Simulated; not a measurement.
# Magnetic state of LaCo5 from several starts

Wanted: the moments of LaCo5 and the energy of each order that was tried.

Method: LDA; plane-wave spin-polarised DFT, collinear, default PAW files, self-consistent single point.

This is a report of a sequence of runs, with most program output left out.

In doubt: warnings of the run leave room for a lower electronic state (step 3), so energies may not be the lowest and differences between runs may mislead.

**1. Starting point**

It takes space group P6/mmm (No. 191, hexagonal). Conventional cell: a = 5.109 Å, b = 5.109 Å, c = 3.970 Å, α = 90.00°, β = 90.00°, γ = 120.00°. Nearest to La lie 18 Co at 2.95 to 3.24 Å. Nearest to Co lie 9 Co at 2.47 to 2.95 Å and 3 La at 2.95 Å. Nearest to Co lie 8 Co at 2.47 to 2.55 Å and 4 La at 3.24 Å. Farther neighbours are not listed.

As a file:

```cif
data_structure
_symmetry_space_group_name_H-M 'P 1'
_symmetry_Int_Tables_number 1
_cell_length_a 5.1090
_cell_length_b 5.1090
_cell_length_c 3.9700
_cell_angle_alpha 90.000
_cell_angle_beta 90.000
_cell_angle_gamma 120.000
_cell_volume 89.74
loop_
_atom_site_label
_atom_site_type_symbol
_atom_site_fract_x
_atom_site_fract_y
_atom_site_fract_z
_atom_site_occupancy
La1 La 0.00000 0.00000 0.00000 1
Co2 Co 0.33333 0.66667 0.00000 1
Co3 Co 0.66667 0.33333 0.00000 1
Co4 Co 0.50000 0.00000 0.50000 1
Co5 Co 0.50000 0.50000 0.50000 1
Co6 Co 0.00000 0.50000 0.50000 1
```

**2. Run 1 (ferro +++++)**

The first start has every moment pointing the same way.

input.yaml

```yaml
crystal:
  lattice:
    - [5.109, 0.0, 0.0]
    - [-2.5545, 4.4245237879, 0.0]
    - [0.0, 0.0, 3.97]
  atoms:
    - { symbol: La, position: [0.0, 0.0, 0.0] }
    - { symbol: Co, position: [0.3333333333, 0.6666666667, 0.0], spin: 2.0 }
    - { symbol: Co, position: [0.6666666667, 0.3333333333, 0.0], spin: 2.0 }
    - { symbol: Co, position: [0.5, 0.0, 0.5], spin: 2.0 }
    - { symbol: Co, position: [0.5, 0.5, 0.5], spin: 2.0 }
    - { symbol: Co, position: [0.0, 0.5, 0.5], spin: 2.0 }
magnetization:
  spin_polarized: true
kpoints:
  mp_grid: { grid: [10, 10, 12] }
hamiltonian:
  xc: lda
scf:
  occupations: { method: fermi_dirac, width: 0.1 }
  lower_state_search: "off"
checkpoint:
  write: ground.run
  compress: false
  write_wavefunctions: false
  write_every: 100000
```

On the command line:

```bash
$ dft run input.yaml --threads 4 --pin off --max-ram 8192MiB --backend cpu --events-out ev --progress --plain --runs-dir out
```

Run time: 23 s. Hardware: 4 threads of Arm Neoverse V2, shared host; peak memory 0.96 GiB; 91 s of CPU time.

Site moment by atom:

```
atom  site moment (μB)
 La1             -0.15
 Co2              1.51
 Co3              1.51
 Co4              1.47
 Co5              1.47
 Co6              1.47
```

The run ends ferromagnetic, with moments up to 1.51 μB.

**3. Run 2 (ferri ++−−−)**

Now an order with opposed moments, at the same cutoff and smearing.

input.yaml, the sections that differ from step 2:

```yaml
crystal:
  lattice:
    - [5.109, 0.0, 0.0]
    - [-2.5545, 4.4245237879, 0.0]
    - [0.0, 0.0, 3.97]
  atoms:
    - { symbol: La, position: [0.0, 0.0, 0.0] }
    - { symbol: Co, position: [0.3333333333, 0.6666666667, 0.0], spin: 2.0 }
    - { symbol: Co, position: [0.6666666667, 0.3333333333, 0.0], spin: 2.0 }
    - { symbol: Co, position: [0.5, 0.0, 0.5], spin: -2.0 }
    - { symbol: Co, position: [0.5, 0.5, 0.5], spin: -2.0 }
    - { symbol: Co, position: [0.0, 0.5, 0.5], spin: -2.0 }
# magnetization, kpoints, hamiltonian, scf, checkpoint: as in step 2
```

Wall time 47 s (4 threads); peak memory 0.99 GiB; 3 min of CPU time.

The site moment vanishes on all atoms.

The run ends non-magnetic by the rule used here (no moment over 0.15 μB; the largest is 0.000), 93.7 meV an atom above the first run in free energy.

**4. Order 3, typed as antiferro q=(1/2,1/2,0) +−+−+−−++−**

Wavevectors q are in fractions of the reciprocal vectors of the first cell as typed.

The cell is doubled to 12 atoms to hold this order.

input.yaml, the sections that differ from step 3:

```yaml
crystal:
  lattice:
    - [10.218, 0.0, 0.0]
    - [2.5545, 4.4245237879, 0.0]
    - [0.0, 0.0, 3.97]
  atoms:
    - { symbol: La, position: [0.0, 0.0, 0.0] }
    - { symbol: La, position: [0.5, 0.0, 0.0] }
    - { symbol: Co, position: [0.8333333333, 0.6666666667, 0.0], spin: 2.0 }
    - { symbol: Co, position: [0.3333333333, 0.6666666667, 0.0], spin: -2.0 }
    - { symbol: Co, position: [0.1666666667, 0.3333333333, 0.0], spin: 2.0 }
    - { symbol: Co, position: [0.6666666667, 0.3333333333, 0.0], spin: -2.0 }
    - { symbol: Co, position: [0.25, 0.0, 0.5], spin: 2.0 }
    - { symbol: Co, position: [0.75, 0.0, 0.5], spin: -2.0 }
    - { symbol: Co, position: [0.0, 0.5, 0.5], spin: -2.0 }
    - { symbol: Co, position: [0.5, 0.5, 0.5], spin: 2.0 }
    - { symbol: Co, position: [0.75, 0.5, 0.5], spin: 2.0 }
    - { symbol: Co, position: [0.25, 0.5, 0.5], spin: -2.0 }
kpoints:
  mp_grid: { grid: [5, 10, 12] }
# magnetization, hamiltonian, scf, checkpoint: as in step 3
```

The job ended after 4.7 min (4 threads; peak memory 3.1 GiB; 19 min of CPU time).

Site moment by atom:

```
atom  site moment (μB)
 La1             -0.03
 La2              0.03
 Co3              1.26
 Co4             -1.26
 Co5              1.26
 Co6             -1.26
 Co7              0.32
 Co8             -0.32
 Co9              1.11
Co10             -1.11
Co11              0.32
Co12             -0.32
```

The run ends antiferromagnetic, with moments up to 1.26 μB; some typed moments turned over, 68.3 meV an atom above the first run in free energy.

**5. Run 4 (antiferro q=(0,0,1/2) +−+−+−+−+−)**

The density is converged from the given moments; the state reached depends on that start.

The cell is doubled to 12 atoms to hold this order.

This run holds the same structure in another cell (a 10.218 → 5.109 Å, c 3.970 → 7.940 Å, γ 60.0 → 120.0°).

input.yaml, the sections that differ from step 4:

```yaml
crystal:
  lattice:
    - [5.109, 0.0, 0.0]
    - [-2.5545, 4.4245237879, 0.0]
    - [0.0, 0.0, 7.94]
  atoms:
    - { symbol: La, position: [0.0, 0.0, 0.0] }
    - { symbol: La, position: [0.0, 0.0, 0.5] }
    - { symbol: Co, position: [0.3333333333, 0.6666666667, 0.0], spin: 2.0 }
    - { symbol: Co, position: [0.3333333333, 0.6666666667, 0.5], spin: -2.0 }
    - { symbol: Co, position: [0.6666666667, 0.3333333333, 0.0], spin: 2.0 }
    - { symbol: Co, position: [0.6666666667, 0.3333333333, 0.5], spin: -2.0 }
    - { symbol: Co, position: [0.5, 0.0, 0.25], spin: 2.0 }
    - { symbol: Co, position: [0.5, 0.0, 0.75], spin: -2.0 }
    - { symbol: Co, position: [0.5, 0.5, 0.25], spin: 2.0 }
    - { symbol: Co, position: [0.5, 0.5, 0.75], spin: -2.0 }
    - { symbol: Co, position: [0.0, 0.5, 0.25], spin: 2.0 }
    - { symbol: Co, position: [0.0, 0.5, 0.75], spin: -2.0 }
kpoints:
  mp_grid: { grid: [10, 10, 6] }
# magnetization, hamiltonian, scf, checkpoint: as in step 4
```

Wall time 66 s (4 threads); peak memory 1.7 GiB.

The run ends antiferromagnetic, with moments up to 1.19 μB, 61.6 meV an atom above the first run in free energy.

**6. Ranking**

Lowest of the starts tried; no proof of the ground state; «order kept» is no where a typed moment turned over or fell under 0.15 μB. Ranking, by row:

```
                       typed order        final state  order kept  energy over the lowest (meV an atom)  energy (meV a magnetic atom)  largest moment (μB)  net moment (μB a cell)  atoms
                       ferro +++++      ferromagnetic         yes                                     0                             0                1.507                    6.87      6
  antiferro q=(0,0,1/2) +-+-+-+-+-  antiferromagnetic         yes                                 61.64                         73.97                1.193                       0     12
antiferro q=(1/2,1/2,0) +-+-+--++-  antiferromagnetic          no                                 68.32                         81.99                1.259                       0     12
                       ferri ++---       non-magnetic          no                                 93.74                         112.5                    0                       0      6
```

**7. Results**

```
lowest state found                : ferromagnetic (typed ferro +++++)
largest site moment in that state : 1.51 μB
net moment a cell in that state   : 6.87 μB
next state                        : antiferromagnetic, 74.0 meV a magnetic atom higher
```

**Reading.** Of the runs that finished, the ferromagnetic state from the start «ferro +++++» lies lowest, with moments up to 1.51 μB, 74 meV a magnetic atom below the next, an antiferromagnetic state. 2 of 4 starts lost or turned typed moments, so their energies belong to the state reached, not the one typed.

What this leaves open: Only free energies at a smearing of 0.1 eV are compared; with states at the Fermi level the differences shift at zero width. Only 4 distinct end states were reached, which is no proof of the ground state: further patterns and wavevectors are not in the ranking. The cell is a database entry; whether it is the phase that this substance takes at low temperature was not checked, so the results belong to this structure alone. The program's own search for lower states was off in the run that this rests on.

[Logs and program files are shortened in this print: banners, set-up blocks, solver, clock and traceback lines can be left out without a mark of their own.]

[Logs are printed without paths, hosts, clocks, repeated set-up lines and the standing remarks that a program may print on its own settings, such as how far it seeks lower states.]

[Hosts, paths, dates, database ids (printed as entryN), source tags and the programs' standing remarks are cut or masked in the printed files.]

[Where a cell is said to come from a database of computed structures, the database is the Materials Project.]
